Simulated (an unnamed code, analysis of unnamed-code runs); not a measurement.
## Charge state −1 of N_O in MgO (Fm-3m)

How does the lattice of MgO (Fm-3m) respond to N_O at charge −1, and which states lie at the filling edge? The model is a cell of 54 host atoms with 1 O taken out and 1 N put in.

Main program and level: unnamed code; plane-wave PAW DFT, PBEsol; relaxation and single points of a defect supercell at fixed charge in a uniform background.

## Step 1: Set-up

The cell holds 54 atoms: 27 Mg, 26 O and 1 N. Cell: a = 8.941 Å, b = 8.941 Å, c = 8.941 Å, α = 60.0°, β = 60.0°, γ = 60.0°. It derives from MgO (space group Fm-3m). Nearest the centre at fractional (0.500, 0.500, 0.500): N28 at 0.00 Å, Mg47 at 2.11 Å, Mg45 at 2.11 Å, Mg51 at 2.11 Å, Mg35 at 2.11 Å, Mg33 at 2.11 Å, Mg29 at 2.11 Å, O44 at 2.98 Å. The cell carries charge −1.

As a file:

```xyz
54
Lattice="0.0000 6.3223 6.3223 6.3223 0.0000 6.3223 6.3223 6.3223 0.0000" Properties=species:S:1:pos:R:3 pbc="T T T"
Mg    0.0000    0.0000    0.0000
O     2.1074    2.1074    2.1074
Mg    2.1074    2.1074    0.0000
O     4.2149    4.2149    2.1074
Mg    4.2149    4.2149    0.0000
O     6.3223    6.3223    2.1074
Mg    2.1074    0.0000    2.1074
O     4.2149    2.1074    4.2149
Mg    4.2149    2.1074    2.1074
O     6.3223    4.2149    4.2149
Mg    6.3223    4.2149    2.1074
O     8.4297    6.3223    4.2149
Mg    4.2149    0.0000    4.2149
O     6.3223    2.1074    6.3223
Mg    6.3223    2.1074    4.2149
O     8.4297    4.2149    6.3223
Mg    8.4297    4.2149    4.2149
O    10.5372    6.3223    6.3223
Mg    0.0000    2.1074    2.1074
O     2.1074    4.2149    4.2149
Mg    2.1074    4.2149    2.1074
O     4.2149    6.3223    4.2149
Mg    4.2149    6.3223    2.1074
O     6.3223    8.4297    4.2149
Mg    2.1074    2.1074    4.2149
O     4.2149    4.2149    6.3223
Mg    4.2149    4.2149    4.2149
N     6.3223    6.3223    6.3223
Mg    6.3223    6.3223    4.2149
O     8.4297    8.4297    6.3223
Mg    4.2149    2.1074    6.3223
O     6.3223    4.2149    8.4297
Mg    6.3223    4.2149    6.3223
O     8.4297    6.3223    8.4297
Mg    8.4297    6.3223    6.3223
O    10.5372    8.4297    8.4297
Mg    0.0000    4.2149    4.2149
O     2.1074    6.3223    6.3223
Mg    2.1074    6.3223    4.2149
O     4.2149    8.4297    6.3223
Mg    4.2149    8.4297    4.2149
O     6.3223   10.5372    6.3223
Mg    2.1074    4.2149    6.3223
O     4.2149    6.3223    8.4297
Mg    4.2149    6.3223    6.3223
O     6.3223    8.4297    8.4297
Mg    6.3223    8.4297    6.3223
O     8.4297   10.5372    8.4297
Mg    4.2149    4.2149    8.4297
O     6.3223    6.3223   10.5372
Mg    6.3223    6.3223    8.4297
O     8.4297    8.4297   10.5372
Mg    8.4297    8.4297    8.4297
O    10.5372   10.5372   10.5372
```

The host's dielectric constants go in as inputs: 3.24 for the electrons alone, 10.37 with the ions, from a response run on this crystal (DFPT, PBEsol) at that run's own cell.

The cell's shortest repeat is 8.9 Å.

## Step 2: Geometry, PBEsol

Each atom starts 0.05 Å or so off its site in a random direction: a symmetric start keeps its symmetry, and would miss off-centre moves and Jahn–Teller distortions. Forces are taken at the zone centre alone. The cell holds 1 electron more than the neutral one, with a uniform background that keeps it neutral on the whole.

The input, qm1.relax_smeared/input.yaml:

```yaml
crystal:
  lattice:
    - [0.0, 2.10743285, 2.10743285]
    - [2.10743285, 0.0, 2.10743285]
    - [2.10743285, 2.10743285, 0.0]
  atoms:
    - { symbol: Mg, position: [0.0, 0.0, 0.0] }
    - { symbol: O, position: [0.5, 0.5, 0.5] }
  supercell: [3, 3, 3]
  defects: [{ substitution: { at: 27, symbol: "N" } }]
total_charge: -1
basis:
  ecutwfc: 420
  xc_grid: 2
hamiltonian:
  xc: pbesol
  pseudopotentials: { kind: paw, paw: { folder: soft_1 }, xc_functional: pbe }
kpoints:
  mp_grid: { grid: [1, 1, 1] }
scf:
  occupations: { method: fermi_dirac, width: 0.01 }
  max_iter: 60
output:
  forces: true
  charged_corrections: { epsilon: 3.24, static_epsilon: 10.37 }
relax:
  f_tol: 0.01
  max_steps: 80
  random_displacement: { amplitude: 0.05, seed: 7894 }
checkpoint:
  write: "../qm1.relax_smeared.run"
  compress: false
  write_wavefunctions: true
  write_every: 100000
```

The run is started by

```
$ dft run input.yaml --threads 4 --pin off --max-ram 11304MiB --backend cpu --events-out ev --progress --plain --runs-dir out
```

Numbers of over 12 decimals in the logs are rounded to 6 here.

What it wrote:

```text
[... repeated set-up lines and file paths are left out, and long positions are rounded to six places ...]
Engine: dft, aarch64-unknown-linux-gnu
Pseudopotentials: kind: paw
Pseudopotential: Mg, paw, valence charge 10, recommended cutoff 420 eV (normal), soft_1/Mg.paw
Pseudopotential: O, paw, valence charge 6, recommended cutoff 420 eV (normal), soft_1/O.paw
Pseudopotential: N, paw, valence charge 5, recommended cutoff 420 eV (normal), soft_1/N.paw
Functional definition: PBEsol
  exchange = pbesol_x
  correlation = pbesol_c
Crystal: 54 atoms, lattice volume = 505.423 Å³
Basis set: ecut = 420 eV, 9841 PW (Γ), exchange–correlation on 120×120×120 points (8 copies of the dense FFT grid, shifted against one another)
Bands: 270, of which v1, the nominal top of the filled ones, is band 216 counted from 1 (215 counted from 0)
Symmetry: 1 space group operations
k-points: 1
Non-local potential: Mg, projectors of the file, l = 0: 3, l = 1: 2, l = 2: 1
Non-local potential: O, projectors of the file, l = 0: 2, l = 1: 2, l = 2: 1
Non-local potential: N, projectors of the file, l = 0: 2, l = 1: 2, l = 2: 1
PAW form: soft (Blöchl's): semilocal exchange-correlation on the pseudo side does not see the compensation charge
PAW frozen core: Mg, regenerated for the run's functional, and the local potential with it (the file was generated under x = pbe(κ = 0.804, μ = 0.219515), c = pbe(β = 0.066725))
PAW frozen core: O, regenerated for the run's functional, and the local potential with it (the file was generated under x = pbe(κ = 0.804, μ = 0.219515), c = pbe(β = 0.066725))
PAW frozen core: N, regenerated for the run's functional, and the local potential with it (the file was generated under x = pbe(κ = 0.804, μ = 0.219515), c = pbe(β = 0.066725))
PAW one-centre angular grid: Mg, 110 points (default); XC on 64 Gauss nodes
PAW one-centre angular grid: O, 110 points (default); XC on 64 Gauss nodes
PAW one-centre angular grid: N, 110 points (default); XC on 64 Gauss nodes
Initial density: superposition of atomic densities (chi_scale 0.1, normalization cell, long waves kept (reshape's long-wave potential 0.16 eV rms))
Initial wavefunctions: pseudopotential atomic-orbital guess
Functional: x = pbesol(κ = 0.804, μ = 0.123457), c = pbesol(β = 0.046)
SCF iter   1: F=—  HF=-66653.299032 eV  |F-HF|=—  |Δ(HF+E_count)|=         —  Δρ=7.42e-2  dr2=2.38e1  ethr=3.10e-3  ⟨swp⟩=6.0  Hψ=1127  notcnv=0
preconditioner: auto → Resta (q_TF=auto, 2.658 Å⁻¹)  ε∞=3.5  [insulator: Δε(μ)=4.192 eV  Ē_g=15.466 eV  σ=0.010 eV  W_gap=1.00  n_scr=168 (ndim 8)  ℏωp=24.3 eV  f_vac=0.000  D(μ)=0.00/eV (n_scr^D=0)  ε∞_Penn≈3.5]
SCF iter   2: F=—  HF=-66650.740478 eV  |F-HF|=—  |Δ(HF+E_count)|=    2.56e0  Δρ=3.62e-2  dr2=7.67e0  ethr=3.10e-3  ⟨swp⟩=2.0  Hψ=402  notcnv=0  defer=45
SCF iter   3: F=—  HF=-66650.199113 eV  |F-HF|=—  |Δ(HF+E_count)|=   5.41e-1  Δρ=7.41e-3  dr2=4.31e-1  ethr=1.78e-3  ⟨swp⟩=2.0  Hψ=402  notcnv=0  defer=45
SCF iter   4: F=—  HF=-66650.081269 eV  |F-HF|=—  |Δ(HF+E_count)|=   1.18e-1  Δρ=1.79e-3  dr2=3.26e-2  ethr=9.98e-5  ⟨swp⟩=2.0  Hψ=402  notcnv=0  defer=45
SCF iter   5: F=—  HF=-66650.073201 eV  |F-HF|=—  |Δ(HF+E_count)|=   8.07e-3  Δρ=1.02e-3  dr2=5.04e-3  ethr=7.55e-6  ⟨swp⟩=3.0  Hψ=430  notcnv=0  defer=45
SCF iter   6: F=—  HF=-66650.071756 eV  |F-HF|=—  |Δ(HF+E_count)|=   1.45e-3  Δρ=1.63e-4  dr2=1.85e-4  ethr=1.17e-6  ⟨swp⟩=2.0  Hψ=536  notcnv=0  defer=45
SCF iter   7: F=—  HF=-66650.070826 eV  |F-HF|=—  |Δ(HF+E_count)|=   9.30e-4  Δρ=5.21e-5  dr2=1.20e-5  ethr=4.28e-8  ⟨swp⟩=2.0  Hψ=441  notcnv=0  defer=45
SCF iter   8: F=-66650.070820 eV  HF=-66650.070821 eV  |F-HF|=9.07e-7  |Δ(HF+E_count)|=   4.80e-6  Δρ=1.60e-5  dr2=1.14e-6  ethr=5.79e-10  ⟨swp⟩=4.0  Hψ=897  notcnv=0
SCF 1 converged in 8 iterations: F = -66650.070820 eV  dr2 = 1.14e-6
  greatest PAW one-centre occupation: 1.000 electrons in one spin orbital (limit 2), on the Mg atom at site 32 (counted from 0), in its partial waves of l = 0
relax step   1: F+E_penalty+E_count = -66650.07082008 eV  Δ(F+E_penalty+E_count) = +0.000e0 eV  max|allowed force component| = 1.393e0 eV/Å  Δτ_max = 0.0000 Å  (8 SCF iters, dr2 threshold 2.50e-6 eV, accepted)
[... the SCF cycles and remarks between the steps are left out from here to the last step ...]
relax step   2: F+E_penalty+E_count = -66650.76734801 eV  Δ(F+E_penalty+E_count) = -6.965e-1 eV  max|allowed force component| = 6.215e-1 eV/Å  Δτ_max = 0.0554 Å  (5 SCF iters, dr2 threshold 1.00e-4 eV, accepted)
relax step   3: F+E_penalty+E_count = -66651.07918109 eV  Δ(F+E_penalty+E_count) = -3.118e-1 eV  max|allowed force component| = 1.088e-2 eV/Å  Δτ_max = 0.0515 Å  (5 SCF iters, dr2 threshold 2.41e-5 eV, accepted)
relax step   4: F+E_penalty+E_count = -66651.07918401 eV  Δ(F+E_penalty+E_count) = -2.917e-6 eV  max|allowed force component| = 1.074e-2 eV/Å  Δτ_max = 0.0000 Å  (4 SCF iters, accepted)
SCF iter   1: F=—  HF=-66651.080419 eV  |F-HF|=—  |Δ(HF+E_count)|=         —  Δρ=1.11e-4  dr2=4.00e-5  ethr=1.24e-7  ⟨swp⟩=4.0  Hψ=556  notcnv=0  defer=45
SCF iter   2: F=—  HF=-66651.079280 eV  |F-HF|=—  |Δ(HF+E_count)|=   1.14e-3  Δρ=6.15e-5  dr2=1.31e-5  ethr=9.27e-9  ⟨swp⟩=2.0  Hψ=312  notcnv=0  defer=45
SCF iter   3: F=—  HF=-66651.079277 eV  |F-HF|=—  |Δ(HF+E_count)|=   2.72e-6  Δρ=1.33e-5  dr2=6.66e-7  ethr=3.03e-9  ⟨swp⟩=2.0  Hψ=411  notcnv=0  defer=45
SCF iter   4: F=-66651.079277 eV  HF=-66651.079277 eV  |F-HF|=7.90e-9  |Δ(HF+E_count)|=   1.33e-7  Δρ=3.93e-6  dr2=3.75e-8  ethr=2.31e-11  ⟨swp⟩=4.0  Hψ=813  notcnv=0
SCF 5 converged in 4 iterations: F = -66651.079277 eV  dr2 = 3.75e-8
relax step   5: F+E_penalty+E_count = -66651.07927674 eV  Δ(F+E_penalty+E_count) = -9.273e-5 eV  max|allowed force component| = 2.378e-4 eV/Å  Δτ_max = 0.0011 Å  (4 SCF iters, accepted)
NSCF: frozen V_eff on 1 k-points
the band table was solved once a step of the walk had ended and its energy, with any forces and stress, was formed, with the checks that follow a solve (1091 applications of the Hamiltonian). They found nothing against the state; [...]
SCF converged after 4 iterations
Free energy (F): -66651.079277 eV
Harris-Foulkes:  -66651.079277 eV  (|F-HF|=7.90e-9)
Internal energy: -66651.079277 eV  (E = F + TS)
E sigma→0 (E₀):  -66651.079277 eV
Fermi energy:    11.010377 eV
--- Per-component energies (eV) ---
  E_band       = -7898.979502
  E_kinetic    = 6538.044062
  E_local      = -45611.145779  (includes V_loc(G=0)·N_el)
  E_nonlocal   = 6672.731449
  E_hartree    = 15106.619367
  E_xc         = -2680.654868
  E_vxc        = -3452.623685  (∫ρ·V_xc dr)
  E_paw        = -12018.605909  (= ΣΔE_a)
  E_vpaw       = -2259.242258  (= ΣTr[D̂ρ^β])
  E_aug_tail   = 0.019779  (compensation charges beyond the density's cutoff)
  E_ewald      = -34660.622245
  E_core_change = 2.534867  (= ΣΔE_core)
  E_smearing   = -0.000000  (= −TS)
  E_closure    = 0.000000  (closes the sum)
  E_deformation_potential = -18.263699  (in the stress; not in F)
  Σ components = -66651.079277   (vs F -66651.079277, Δ=0.00e0)
--- Forces (eV/Å), atoms counted from 1 ---
  atom   1  Mg     0.00010632     0.00006944     0.00001861
  atom   2  O     -0.00002438     0.00002215     0.00000185
  [... 25 atoms left out ...]
  atom  28  N      0.00006117     0.00006711     0.00008450
  atom  29  Mg     0.00010503    -0.00011441    -0.00001644
  [... 3 atoms left out ...]
  atom  33  Mg    -0.00013507    -0.00012261    -0.00007268
  atom  34  O      0.00013541    -0.00014191    -0.00004265
  atom  35  Mg     0.00001935    -0.00008983     0.00002215
  [... 4 atoms left out ...]
  atom  40  O     -0.00010675     0.00012473    -0.00002439
  [... 3 atoms left out ...]
  atom  44  O     -0.00004320    -0.00004612     0.00015639
  atom  45  Mg    -0.00015477     0.00001644    -0.00007672
  [... 1 atom left out ...]
  atom  47  Mg     0.00002067     0.00002948     0.00001014
  [... 3 atoms left out ...]
  atom  51  Mg    -0.00011215    -0.00003967     0.00005138
  [... 3 atoms left out ...]
  max |Σ_I F_I| component: 1.60e-4 eV/Å
--- Charged-cell corrections in eV (Makov–Payne, q = -1.000 e, ε = 10.370) ---
  F (periodic)     = -66651.079277  (uncorrected; the corrections below are reported, never added to it)
  E_corr1          = +0.251747  (monopole, q²α_M/2εL)
  F Makov-Payne    = -66650.827530  (F + E_corr1; no measured alignment; for a localised charge, not one spread in a band: unchecked)
  no potential alignment in this run, which stands beside a crystal: run the host's input off dft write-host-input, and read the two finished runs by dft place-levels (neither reads a slab, a wire or a sheet, whose cell leaves a vacuum)
--- Band table (eV) ---
  k-point 0: bands = ["-64.1469", "-64.1127", "-64.1126", "-64.1099", [... 262 left out ...] "20.2314", "20.2314", "20.2350", "20.2351"]
--- Relaxed structure (5 steps of the walk, 5 accepted, 0 SCFs on fresh bases) ---
  F+E_penalty+E_count = -66651.07927674 eV   max|allowed force component| = 2.378e-4 eV/Å
  atoms:
    - { symbol: Mg, position: [-3.260216008884478e-5, 0.000518, -0.000465] }
    - { symbol: O, position: [0.166693, 0.167245, 0.166262] }
    [... 25 atoms left out ...]
    - { symbol: N, position: [0.499966, 0.500518, 0.499536] }
    - { symbol: Mg, position: [0.337448, 0.337996, 0.662056] }
    [... 3 atoms left out ...]
    - { symbol: Mg, position: [0.337447, 0.663040, 0.337016] }
    - { symbol: O, position: [0.499970, 0.838132, 0.499535] }
    - { symbol: Mg, position: [0.337448, 0.663038, 0.662057] }
    [... 4 atoms left out ...]
    - { symbol: O, position: [0.837582, 0.162905, 0.499536] }
    [... 3 atoms left out ...]
    - { symbol: O, position: [0.837583, 0.500517, 0.161922] }
    - { symbol: Mg, position: [0.662488, 0.338000, 0.337015] }
    [... 1 atom left out ...]
    - { symbol: Mg, position: [0.662487, 0.337998, 0.662057] }
    [... 3 atoms left out ...]
    - { symbol: Mg, position: [0.662487, 0.663039, 0.337016] }
    [... 3 atoms left out ...]
```

Elapsed: 13 s, on 4 threads of Arm Neoverse V2, shared host; peak memory 0.76 GiB.

Step by step:

| step | energy less that of the first step (eV) | largest force component (eV/Å) |
| --- | --- | --- |
| 1 | 0.0000 | 1.3934 |
| 2 | -0.6965 | 0.6215 |
| 3 | -1.0084 | 0.0109 |
| 4 | -1.0084 | 0.0107 |
| 5 | -1.0085 | 0.0002 |

The atoms that moved most (Å, from the sites as typed, ahead of the random displacement, the mean shift of all atoms taken out):

| atom | dx | dy | dz | length |
| --- | --- | --- | --- | --- |
| Mg45 | 0.052 | 0.000 | 0.000 | 0.052 |
| Mg51 | 0.000 | 0.000 | -0.052 | 0.052 |
| Mg33 | 0.000 | 0.052 | 0.000 | 0.052 |
| Mg47 | 0.000 | -0.052 | 0.000 | 0.052 |
| Mg35 | -0.052 | 0.000 | 0.000 | 0.052 |
| Mg29 | 0.000 | 0.000 | 0.052 | 0.052 |
| O10 | 0.000 | -0.027 | -0.027 | 0.038 |
| O22 | -0.027 | 0.000 | -0.027 | 0.038 |

The largest force component ends at 0.0002 eV/Å, within the tolerance of 0.01 eV/Å. The energy fell by 1.01 eV, counted from the randomly displaced start.

Neighbours of N28 at the end:

| atom | distance (Å) |
| --- | --- |
| Mg45 | 2.055 |
| Mg29 | 2.055 |
| Mg33 | 2.055 |
| Mg35 | 2.055 |
| Mg47 | 2.055 |
| Mg51 | 2.055 |
| O12 | 3.019 |
| O40 | 3.019 |
| O16 | 3.019 |
| O24 | 3.019 |
| O32 | 3.019 |
| O26 | 3.019 |
| O10 | 3.019 |
| O22 | 3.019 |
| O44 | 3.019 |
| O46 | 3.019 |

(Continued in part 2 of 2.)

[Logs are printed without paths, hosts, clocks, repeated set-up lines and the standing remarks that a program may print on its own settings, such as how far it seeks lower states.]

[Hosts, paths, dates, database ids (printed as entryN), source tags and the programs' standing remarks are cut or masked in the printed files.]

[A defect's name tells the site on which it was built; relaxed atoms can leave that site.]

[For some hosts the program warned that the k-mesh of the response run may be too coarse for force constants and the static dielectric constant; such warnings are not shown here.]
